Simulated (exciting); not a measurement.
Two BSE runs for the O K edge of Li3BrO, space group Pm-3m. Run A: exciting, all-electron LAPW+lo, LDA, exchange and screened direct term (singlet BSE), 4×4×4 shifted k points, 25 conduction bands, |G+q| up to 3 bohr⁻¹, full RPA screening with nempty = 50, Lorentzian half width 0.45 eV. Run B differs in one setting: k mesh, kernel cutoff, basis, band set, screening or width.

Energy from the Kohn–Sham onset, core level to the lowest empty state found on the meshes used; one zero for both, scaled to A's maximum:

| E (eV) | A | B |
| --- | --- | --- |
| -6.0 | 0.01 | 0.04 |
| -5.5 | 0.02 | 0.04 |
| -5.0 | 0.02 | 0.05 |
| -4.5 | 0.02 | 0.06 |
| -4.0 | 0.03 | 0.07 |
| -3.5 | 0.03 | 0.09 |
| -3.0 | 0.04 | 0.11 |
| -2.5 | 0.06 | 0.14 |
| -2.0 | 0.08 | 0.18 |
| -1.5 | 0.13 | 0.25 |
| -1.0 | 0.25 | 0.34 |
| -0.5 | 0.64 | 0.46 |
| 0.0 | 0.95 | 0.54 |
| 0.5 | 0.67 | 0.57 |
| 1.0 | 0.62 | 0.59 |
| 1.5 | 0.91 | 0.61 |
| 2.0 | 0.95 | 0.60 |
| 2.5 | 0.69 | 0.54 |
| 3.0 | 0.46 | 0.47 |
| 3.5 | 0.35 | 0.40 |
| 4.0 | 0.29 | 0.34 |
| 4.5 | 0.24 | 0.31 |
| 5.0 | 0.22 | 0.29 |
| 5.5 | 0.24 | 0.29 |
| 6.0 | 0.30 | 0.29 |
| 6.5 | 0.31 | 0.30 |
| 7.0 | 0.32 | 0.31 |
| 7.5 | 0.32 | 0.32 |
| 8.0 | 0.34 | 0.32 |
| 8.5 | 0.40 | 0.33 |
| 9.0 | 0.44 | 0.33 |
| 9.5 | 0.37 | 0.32 |
| 10.0 | 0.31 | 0.30 |
| 10.5 | 0.31 | 0.28 |
| 11.0 | 0.28 | 0.27 |
| 11.5 | 0.26 | 0.25 |
| 12.0 | 0.25 | 0.23 |
| 12.5 | 0.22 | 0.21 |
| 13.0 | 0.18 | 0.19 |
| 13.5 | 0.15 | 0.17 |
| 14.0 | 0.13 | 0.16 |
| 14.5 | 0.13 | 0.14 |
| 15.0 | 0.11 | 0.14 |
| 15.5 | 0.11 | 0.13 |
| 16.0 | 0.14 | 0.13 |
| 16.5 | 0.15 | 0.13 |
| 17.0 | 0.12 | 0.12 |
| 17.5 | 0.10 | 0.11 |
| 18.0 | 0.11 | 0.11 |

**Question.** Which is the likeliest?

The half width (eV) from 0.45 to 1.35. The spectrum differs from run A by 29 % r.m.s. The highest maximum lies at 1.6 eV (0.62), against 1.7 eV (1.00). Only the width of each line changes; the area stays. A table step wider than the lines misses their tops. Other settings could leave a like mark; this is the change that was made.

Measured cost of this study's runs, whether or not they are used above (exciting, LDA, LAPW, Li3BrO, 5 atoms, k-mesh 4×4×4), on shared hosts:

| run | empty bands | hardware | runs | wall time |
| --- | --- | --- | --- | --- |
| SCF | – | 4 MPI ranks of Intel Xeon at 2.70GHz | 2 | 46 to 50 s each |
| core-level BSE | 25 | 4 MPI ranks of Intel Xeon at 2.70GHz | 1 | 17 min |
| core-level BSE, from stored matrix elements | 25 | 4 threads of Intel Xeon at 2.70GHz | 1 | 50 s |

Each time is that of one step. Some steps read the files of earlier runs, which need not all be listed here.

[Hosts, paths, dates, database ids (printed as entryN), source tags and the programs' standing remarks are cut or masked in the printed files.]
